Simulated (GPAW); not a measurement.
# Bands by layer and vacuum level of the (111) face of bcc Li (18-atom slab), part 2 of 4

Aim: the bands that angle-resolved photoemission would see on the (111) face of bcc Li (18-atom slab), and the vacuum level.

GPAW 26.7.0; DFT, PBEsol, PAW datasets of GPAW, plane waves, scalar-relativistic.

So far. Step 2 (The crystal that the slab is cut from): The most distinct maxima of the DOS lie at 3.30, 3.60, 4.10, 6.10 and 7.50 eV, the highest at 6.1 eV.

## 3. Relaxation

System of this step: Li. The cell holds 18 atoms: 18 Li. Cell: a = 4.963 Å, b = 4.963 Å, c = 30.222 Å, α = 90.0°, β = 90.0°, γ = 60.0°. It derives from Li. How the cell was made: stoichiometric; both faces alike. Regions: L1, 1 atom (1 Li); L2, 1 atom (1 Li); L3, 1 atom (1 Li); mid, 4 atoms (4 Li); rest, 11 atoms (11 Li). Vacuum lies along c.

The cut or typed positions aren't at rest, and spectra shift with geometry, so the relaxation comes first. 6 atoms are held to stand for the bulk.

run.py

```python
import json
import numpy as np
from ase import Atoms
from ase.parallel import paropen
from gpaw import GPAW, PW, FermiDirac, Mixer, MixerDif, setup_paths
from ase.constraints import FixAtoms
from ase.optimize import BFGS

setup_paths.insert(0, '.')
atoms = Atoms(['Li', 'Li', 'Li', 'Li', 'Li', 'Li', 'Li', 'Li', 'Li', 'Li', 'Li', 'Li', 'Li', 'Li', 'Li', 'Li', 'Li', 'Li'],
              cell=[[4.9629, 0.0, 0.0], [2.48145, 4.297997, 0.0], [0.0, 0.0, 30.22181]],
              scaled_positions=[[0.0, 0.0, 0.784924], [0.333333, 0.333333, 0.751403], [0.666667, 0.666667, 0.717883], [0.0, 0.0, 0.684362], [0.333333, 0.333333, 0.650842], [0.666667, 0.666667, 0.617321], [0.0, 0.0, 0.583801], [0.333333, 0.333333, 0.550281], [0.666667, 0.666667, 0.51676], [0.0, 0.0, 0.48324], [0.333333, 0.333333, 0.449719], [0.666667, 0.666667, 0.416199], [0.0, 0.0, 0.382679], [0.333333, 0.333333, 0.349158], [0.666667, 0.666667, 0.315638], [0.0, 0.0, 0.282117], [0.333333, 0.333333, 0.248597], [0.666667, 0.666667, 0.215076]],
              pbc=(True, True, True))
params = dict(mode=PW(500),
              xc='PBEsol',
              kpts={'size': (6, 6, 1), 'gamma': True},
              occupations=FermiDirac(0.05),
              nbands=-14,
              maxiter=200,
              txt='gs.txt',
              mixer=Mixer(0.05, 8, 80))
atoms.set_constraint(FixAtoms([6, 7, 8, 9, 10, 11]))
atoms.calc = calc = GPAW(**params)
opt = BFGS(atoms, trajectory='relax.traj', logfile='relax.log')
done = opt.run(fmax=0.03, steps=45)
atoms.get_potential_energy()
ef = calc.get_fermi_level()
nk, ns = len(calc.get_ibz_k_points()), calc.get_number_of_spins()
out = dict(free=atoms.get_potential_energy(force_consistent=True), ef=ef, nel=calc.get_number_of_electrons(), cell=atoms.cell[:], frac=atoms.get_scaled_positions(wrap=False),
           eig=[[calc.get_eigenvalues(k, s) for k in range(nk)] for s in range(ns)], forces=atoms.get_forces(apply_constraint=False), done=bool(done))
out['v'] = calc.get_electrostatic_potential().mean(axis=(0, 1))
with paropen('out.json', 'w') as f:
    json.dump(out, f, default=lambda a: a.tolist())
```

Run with:

```
> gpaw-setup -f PBEsol Li > setup.log
> OMP_NUM_THREADS=1 mpirun -n 4 gpaw python run.py > run.log
```

Numbers of over 12 decimals in the logs are rounded to 6 here.

The log of the run:

```text
__  _  _
 | _ |_)|_||  |
 |__||  | ||/\| - 26.7.0

units:  Angstrom and eV
cores:  4
OpenMP: True

Versions:

Paths:

Git-hashes:

OMP_NUM_THREADS: 1

Environment variables:
  GPAW_CPUPY:          False
  GPAW_DEBUG:          False
  GPAW_MPI_BACKEND:    cgpaw
  GPAW_MPI_OPTIONS:    None
  GPAW_NO_C_EXTENSION: False
  GPAW_NO_GPU_MPI:     False
  GPAW_TRACE:          False
  GPAW_USE_GPUS:       False

Input parameters:
  mode=PW(ecut=500.0),
  kpts=MonkhorstPack(size=(6, 6, 1), gamma=True),
  maxiter=200,
  mixer=Pulay(name='pulay', nmaxold=8, beta=0.05, weight=80, sigma=0.015, g_ss=None),
  nbands=-14,
  occupations=Occupations(name='fermi-dirac', width=0.05, fixmagmom=False),
  xc=XC(name='PBEsol')

Diagonalizing LCAO Hamiltonian
Converting LCAO to pw mode

       Li
              Li     Li

       Li     Li
                     Li

       Li     Li
                     Li

       Li
              Li     Li

       Li
              Li     Li

       Li     Li
                     Li

Atoms  # Å, Bohr magnetons
|    | symbol |        x |        y |         z |    initial magnetic moments |
|----|--------|----------|----------|-----------|-----------------------------|
|  0 |     Li | 0.000000 | 0.000000 | 23.721824 | ( 0.0000,  0.0000,  0.0000) |
|  1 |     Li | 2.481448 | 1.432664 | 22.708759 | ( 0.0000,  0.0000,  0.0000) |
|  2 |     Li | 4.962902 | 2.865333 | 21.695724 | ( 0.0000,  0.0000,  0.0000) |
|  3 |     Li | 0.000000 | 0.000000 | 20.682658 | ( 0.0000,  0.0000,  0.0000) |
|  4 |     Li | 2.481448 | 1.432664 | 19.669623 | ( 0.0000,  0.0000,  0.0000) |
|  5 |     Li | 4.962902 | 2.865333 | 18.656558 | ( 0.0000,  0.0000,  0.0000) |
|  6 |     Li | 0.000000 | 0.000000 | 17.643523 | ( 0.0000,  0.0000,  0.0000) |
|  7 |     Li | 2.481448 | 1.432664 | 16.630488 | ( 0.0000,  0.0000,  0.0000) |
|  8 |     Li | 4.962902 | 2.865333 | 15.617423 | ( 0.0000,  0.0000,  0.0000) |
|  9 |     Li | 0.000000 | 0.000000 | 14.604387 | ( 0.0000,  0.0000,  0.0000) |
| 10 |     Li | 2.481448 | 1.432664 | 13.591322 | ( 0.0000,  0.0000,  0.0000) |
| 11 |     Li | 4.962902 | 2.865333 | 12.578287 | ( 0.0000,  0.0000,  0.0000) |
| 12 |     Li | 0.000000 | 0.000000 | 11.565252 | ( 0.0000,  0.0000,  0.0000) |
| 13 |     Li | 2.481448 | 1.432664 | 10.552187 | ( 0.0000,  0.0000,  0.0000) |
| 14 |     Li | 4.962902 | 2.865333 |  9.539152 | ( 0.0000,  0.0000,  0.0000) |
| 15 |     Li | 0.000000 | 0.000000 |  8.526086 | ( 0.0000,  0.0000,  0.0000) |
[...]
Unit cell  # Å
| periodic |        x |        y |         z |   lengths |    angles |
|----------|----------|----------|-----------|-----------|-----------|
|      yes | 4.962900 | 0.000000 |  0.000000 |  4.962900 | 90.000000 |
|      yes | 2.481450 | 4.297997 |  0.000000 |  4.962900 | 90.000000 |
|      yes | 0.000000 | 0.000000 | 30.221810 | 30.221810 | 59.999997 |

Number of symmetries: 1
Symmetry operations  # r_c * U_cc + t_c -> r_c
|   | kind |            matrix            |
|---|------|------------------------------|
| 0 |  E   |  1, 0, 0,  0, 1, 0,  0, 0, 1 |

BZ-sampling:
  Number of BZ points: 36
  Number of IBZ points: 20

  Monkhorst-Pack size: [6, 6, 1]
  Monkhorst-Pack shift: [0.083333, 0.083333, 0.0]

K-points  # in reciprocal-cell coordinates
|     |                                coordinates |     weight |
|-----|--------------------------------------------|------------|
|   0 | (  0.00000000,   0.00000000,   0.00000000) | 0.02777778 |
|   1 | (  0.00000000,   0.16666667,   0.00000000) | 0.05555556 |
|   2 | (  0.00000000,   0.33333333,   0.00000000) | 0.05555556 |
|   3 | (  0.00000000,   0.50000000,   0.00000000) | 0.02777778 |
|   4 | (  0.16666667,  -0.33333333,   0.00000000) | 0.05555556 |
|   5 | (  0.16666667,  -0.16666667,   0.00000000) | 0.05555556 |
|   6 | (  0.16666667,   0.00000000,   0.00000000) | 0.05555556 |
|   7 | (  0.16666667,   0.16666667,   0.00000000) | 0.05555556 |
|   8 | (  0.16666667,   0.33333333,   0.00000000) | 0.05555556 |
|   9 | (  0.16666667,   0.50000000,   0.00000000) | 0.05555556 |
| ... |                                            |            |
|  19 | (  0.50000000,   0.50000000,   0.00000000) | 0.02777778 |

Plane wave coefficients: 16485
Cutoff: 500.0 eV

Spin-components: 1 (collinear spins)
Bands:           23
Projectors:      90
Spin-degeneracy: 2
Datatype:        complex128

  Storage: CPU
  Wave functions: 119_474_880 bytes (29_868_720 per core)
  Projectors: 166_225_920 bytes (41_556_480 per core)

Parallelization:
  kpt:    4
  domain: 1
  band:   1

Density:
  Valence electrons: 18.0
  Components: 1
  Grid points: [ 27  27 160]
  Charge: 0.0  # |e|

Potential:
  Grid points: [ 27  27 160]

species:
  Li:
    name:    Lithium
    Z:       3.0
    valence: 1
    core:    2
    charge:  0.0  # [|e|]
    compensation charges:
      type: gauss
      rc: 0.33  # [Å]
      lmax: 2
    cutoffs:
      filter: 1.91  # [Å]
      core: 2.55  # [Å]
    projectors
    | kind |    occ | energy [eV] | rcut [Å] |
    |------|--------|-------------|----------|
    |   2s |  1.000 |      -2.822 |    1.058 |
    |   2p |  0.000 |      -1.056 |    1.058 |
    |    s |        |      24.389 |    1.058 |
    |    p |        |      26.155 |    1.058 |
    |    d |        |       0.000 |    1.058 |

    Using partial waves for Li as LCAO basis

Reference energy: -3618.645717  # eV

eigensolver:
  PPCG
  Converge bands: occupied
  niter=2

density mixing:
  Pulay-Mixer
  Linear mixing parameters: 0.05
  Old densities: 8
  Fourier metric: weight=80, sigma=0.015

occupation numbers:
  Fermi-Dirac:
    width: 0.0500  # eV

poisson solver:
  ecut: 4000.0  # eV

xc functional:
  name: PBEsol with 2 nearest neighbor stencil

Initialization done in: 2.931 s

convergence criteria:
- Maximum [total energy] change in last 3 cyles: 0.0005 eV / valence electron
- Maximum integral of absolute [dens]ity change: 0.0001 electrons / valence electron
- Maximum integral of absolute [eigenst]ate change: 4e-08 eV^2 / valence electron
maximum number of iterations: 200

SCF iterations
|iter     |     time |      energy | eigst |  dens |
|---------|----------|-------------|-------|-------|
|iter:   1|       0s |  -34.982260 | -0.15 |       |
|iter:   2|       5s |  -34.417093 | -1.21 | -0.72 |
|iter:   3|      10s |  -34.109787 | -2.38 | -0.76 |
|iter:   4|      15s |  -33.848620 | -2.56 | -0.95 |
|iter:   5|      20s |  -33.990258 | -2.67 | -1.10 |
|iter:   6|      25s |  -33.792462 | -2.93 | -1.00 |
|iter:   7|      30s |  -33.810506 | -2.67 | -1.29 |
[...]
Energy contributions relative to reference atoms: (reference = -3618.645717)

Energy contributions:
  Kinetic:          29.050108
  Coulomb:         -26.047929
  Zero:              0.000279
  External:          0.000000
  Xc:              -36.836095
  Entropy:          -0.062828
  Spinorbit:         0.000000
  ----------------------------
  Free energy:     -33.896465
  Extrapolated:    -33.865051

dipole moment: (-17.071659, -9.856325, -0.000968)  # |e|*Ang

Fermi level: -0.956
Eigenvalues  # (at kpt = [0.000, 0.000, 0.000])
| band index |      eig [eV] | occ [0-2] |
|------------|---------------|-----------|
[...]
|        ... |               |           |
[...]
No gap
No difference between direct/indirect transitions

Forces  # eV/Ang
|        x |        y |        z |
|----------|----------|----------|
[...]
Force computation time: 1.639  # s

[...]
Li     Li
                     Li

       Li     Li
                     Li

Atoms  # Å, Bohr magnetons
|    | symbol |         x |         y |         z |    initial magnetic moments |
|----|--------|-----------|-----------|-----------|-----------------------------|
[...]
Unit cell  # Å
| periodic |        x |        y |         z |   lengths |    angles |
|----------|----------|----------|-----------|-----------|-----------|
|      yes | 4.962900 | 0.000000 |  0.000000 |  4.962900 | 90.000000 |
|      yes | 2.481450 | 4.297997 |  0.000000 |  4.962900 | 90.000000 |
|      yes | 0.000000 | 0.000000 | 30.221810 | 30.221810 | 59.999997 |

Initialization done in: 1.581 s

convergence criteria:
- Maximum [total energy] change in last 3 cyles: 0.0005 eV / valence electron
- Maximum integral of absolute [dens]ity change: 0.0001 electrons / valence electron
- Maximum integral of absolute [eigenst]ate change: 4e-08 eV^2 / valence electron
maximum number of iterations: 200

SCF iterations
|iter     |     time |      energy | eigst |  dens |
|---------|----------|-------------|-------|-------|
|iter:   1|     525s |  -34.099209 | -2.74 |       |
|iter:   2|     531s |  -33.998643 | -2.93 | -1.01 |
|iter:   3|     536s |  -33.874258 | -3.66 | -1.07 |
|iter:   4|     541s |  -33.867698 | -4.31 | -1.73 |
[...]
|iter:  11|     579s |  -33.867409c| -6.69 | -2.90 |
|iter:  12|     584s |  -33.867376c| -7.53c| -3.52 |
|iter:  13|     587s |  -33.867377c| -8.12c| -3.82 |
|iter:  14|     589s |  -33.867376c| -8.13c| -3.93 |
|iter:  15|     592s |  -33.867378c| -8.02c| -4.03c|

Converged in 15 steps
SCF loop duration: 71.410 s (4.761 s/step)
Energy contributions relative to reference atoms: (reference = -3618.645717)

Energy contributions:
  Kinetic:          29.277931
  Coulomb:         -26.203341
  Zero:              0.000280
  External:          0.000000
  Xc:              -36.911289
  Entropy:          -0.061916
  Spinorbit:         0.000000
  ----------------------------
  Free energy:     -33.898336
  Extrapolated:    -33.867378

dipole moment: (-17.063731, -9.851749, -0.000492)  # |e|*Ang

Fermi level: -0.957
Eigenvalues  # (at kpt = [0.000, 0.000, 0.000])
| band index |      eig [eV] | occ [0-2] |
|------------|---------------|-----------|
[...]
|        ... |               |           |
[...]
No gap
No difference between direct/indirect transitions

Forces  # eV/Ang
|        x |        y |        z |
|----------|----------|----------|
[...]
Force computation time: 1.596  # s

       Li
              Li     Li

       Li
              Li     Li

       Li     Li
                     Li

       Li
              Li     Li

       Li     Li
                     Li

       Li     Li
                     Li

Atoms  # Å, Bohr magnetons
|    | symbol |         x |         y |         z |    initial magnetic moments |
|----|--------|-----------|-----------|-----------|-----------------------------|
[...]
| 10 |     Li |  2.481448 |  1.432664 | 13.591322 | ( 0.0000,  0.0000,  0.0000) |
| 11 |     Li |  4.962902 |  2.865333 | 12.578287 | ( 0.0000,  0.0000,  0.0000) |
| 12 |     Li |  0.000002 |  0.000001 | 11.514489 | ( 0.0000,  0.0000,  0.0000) |
| 13 |     Li |  2.481450 |  1.432665 | 10.674105 | ( 0.0000,  0.0000,  0.0000) |
| 14 |     Li |  4.962901 |  2.865332 |  9.522522 | ( 0.0000,  0.0000,  0.0000) |
| 15 |     Li |  0.000001 |  0.000001 |  8.422837 | ( 0.0000,  0.0000,  0.0000) |
| 16 |     Li |  2.481449 |  1.432665 |  7.789288 | ( 0.0000,  0.0000,  0.0000) |
| 17 |     Li |  4.962900 |  2.865331 |  6.595174 | ( 0.0000,  0.0000,  0.0000) |

Unit cell  # Å
| periodic |        x |        y |         z |   lengths |    angles |
|----------|----------|----------|-----------|-----------|-----------|
|      yes | 4.962900 | 0.000000 |  0.000000 |  4.962900 | 90.000000 |
|      yes | 2.481450 | 4.297997 |  0.000000 |  4.962900 | 90.000000 |
|      yes | 0.000000 | 0.000000 | 30.221810 | 30.221810 | 59.999997 |

Initialization done in: 1.498 s

convergence criteria:
- Maximum [total energy] change in last 3 cyles: 0.0005 eV / valence electron
- Maximum integral of absolute [dens]ity change: 0.0001 electrons / valence electron
- Maximum integral of absolute [eigenst]ate change: 4e-08 eV^2 / valence electron
maximum number of iterations: 200

SCF iterations
|iter     |     time |      energy | eigst |  dens |
|---------|----------|-------------|-------|-------|
|iter:   1|     599s |  -33.871319c| -3.94 |       |
|iter:   2|     604s |  -33.868441c| -5.24 | -1.99 |
|iter:   3|     609s |  -33.868316c| -5.68 | -2.06 |
|iter:   4|     614s |  -33.868275c| -5.52 | -2.31 |
|iter:   5|     620s |  -33.867931c| -6.27 | -2.38 |
|iter:   6|     625s |  -33.867918c| -5.50 | -2.63 |
|iter:   7|     630s |  -33.867924c| -7.04 | -3.19 |
|iter:   8|     636s |  -33.867956c| -6.83 | -3.35 |
|iter:   9|     640s |  -33.867950c| -7.63c| -3.48 |
|iter:  10|     646s |  -33.867936c| -7.83c| -3.62 |
|iter:  11|     650s |  -33.867934c| -8.28c| -4.11c|

Converged in 11 steps
SCF loop duration: 54.372 s (4.943 s/step)
Energy contributions relative to reference atoms: (reference = -3618.645717)

Energy contributions:
  Kinetic:          29.362927
  Coulomb:         -26.261573
  Zero:              0.000280
  External:          0.000000
  Xc:              -36.938821
  Entropy:          -0.061493
  Spinorbit:         0.000000
  ----------------------------
  Free energy:     -33.898681
  Extrapolated:    -33.867934

dipole moment: (-17.061181, -9.850276, -0.001542)  # |e|*Ang

Fermi level: -0.957
Eigenvalues  # (at kpt = [0.000, 0.000, 0.000])
| band index |      eig [eV] | occ [0-2] |
|------------|---------------|-----------|
[...]
|          8 |         0.337 |     0.000 |
|          9 |         1.137 |     0.000 |
|         10 |         1.327 |     0.000 |
|         11 |         1.327 |     0.000 |
|         12 |         1.398 |     0.000 |
|         13 |         1.398 |     0.000 |
|         14 |         1.540 |     0.000 |
|        ... |               |           |
|         22 |         2.061 |     0.000 |

No gap
No difference between direct/indirect transitions

Forces  # eV/Ang
|        x |        y |        z |
|----------|----------|----------|
[...]
|  0.00000 |  0.00000 |  0.03736 |  # Li  10
| -0.00000 | -0.00000 |  0.00205 |  # Li  11
| -0.00000 | -0.00000 |  0.02091 |  # Li  12
|  0.00000 |  0.00000 | -0.02005 |  # Li  13
| -0.00000 | -0.00000 |  0.02427 |  # Li  14
| -0.00000 | -0.00000 |  0.02774 |  # Li  15
|  0.00000 |  0.00000 |  0.01909 |  # Li  16
| -0.00000 | -0.00000 |  0.01417 |  # Li  17

Force computation time: 1.640  # s

timing:  # [seconds]
  Total:  659.393  # ━━━━━━━━━━━━━━━━━━━━━━━━━━━━━━━━━━━━━━━━━━━━━━━━━━━━━━━━
  Init:     2.497  #
  SCF:    626.168  # ━━━━━━━━━━━━━━━━━━━━━━━━━━━━━━━━━━━━━━━━━━━━━━━━━━━━━
  Forces:  15.785  # ━╸
  Move:    13.505  # ━

Max RSS: 418.211  # MiB
```

Wall time 11 min (4 MPI ranks of Arm Neoverse V1, shared host); 44 min of CPU time.

Step by step:

```tsv
step	energy less that of the first step (eV)	largest force (eV/Å)
1	0.0000	0.2003
2	-0.0018	0.1979
3	-0.0625	0.0870
4	-0.0631	0.0767
5	-0.0635	0.0733
6	-0.0673	0.0514
7	-0.0718	0.0612
8	-0.0767	0.0518
9	-0.0790	0.0306
10	-0.0796	0.0278
```

The atoms that moved most (Å):

```tsv
atom	dx	dy	dz	length
Li2	0.000	0.000	-0.276	0.276
Li17	0.000	0.000	0.276	0.276
Li14	0.000	0.000	0.122	0.122
Li5	0.000	0.000	-0.122	0.122
Li16	0.000	0.000	-0.103	0.103
Li3	0.000	0.000	0.103	0.103
Li1	0.000	0.000	-0.095	0.095
Li18	0.000	0.000	0.095	0.095
```

The relaxed structure:

```xyz
18
Lattice="4.9629 0.0000 0.0000 2.4815 4.2980 0.0000 0.0000 0.0000 30.2218" Properties=species:S:1:pos:R:3
Li    0.0000    0.0000   23.6266
Li    2.4814    1.4327   22.4324
Li    4.9629    2.8653   21.7989
Li    0.0000    0.0000   20.6993
Li    2.4814    1.4327   19.5478
Li    4.9629    2.8653   18.7074
Li    0.0000    0.0000   17.6435
Li    2.4814    1.4327   16.6305
Li    4.9629    2.8653   15.6174
Li    0.0000    0.0000   14.6044
Li    2.4814    1.4327   13.5913
Li    4.9629    2.8653   12.5783
Li    0.0000    0.0000   11.5145
Li    2.4814    1.4327   10.6741
Li    4.9629    2.8653    9.5225
Li    0.0000    0.0000    8.4228
Li    2.4814    1.4327    7.7893
Li    4.9629    2.8653    6.5952
```

This step gave:

```
free energy               : -33.90 eV
Fermi energy              : -0.9575 eV
work function, upper face : 2.880 eV
work function, lower face : 2.880 eV
```

The relaxation ends 4.4 meV an atom lower, with a reported largest force of 0.028 eV/Å.

[end of part 2 of 4]

[Logs are printed without paths, hosts, clocks, repeated set-up lines and the standing remarks that a program may print on its own settings, such as how far it seeks lower states.]

[Hosts, paths, dates, database ids (printed as entryN), source tags and the programs' standing remarks are cut or masked in the printed files.]

[Maps of the electrostatic potential energy from the unnamed code leave out the sawtooth potential of an applied field or a dipole correction, so their vacuum need not be flat; work functions include it.]
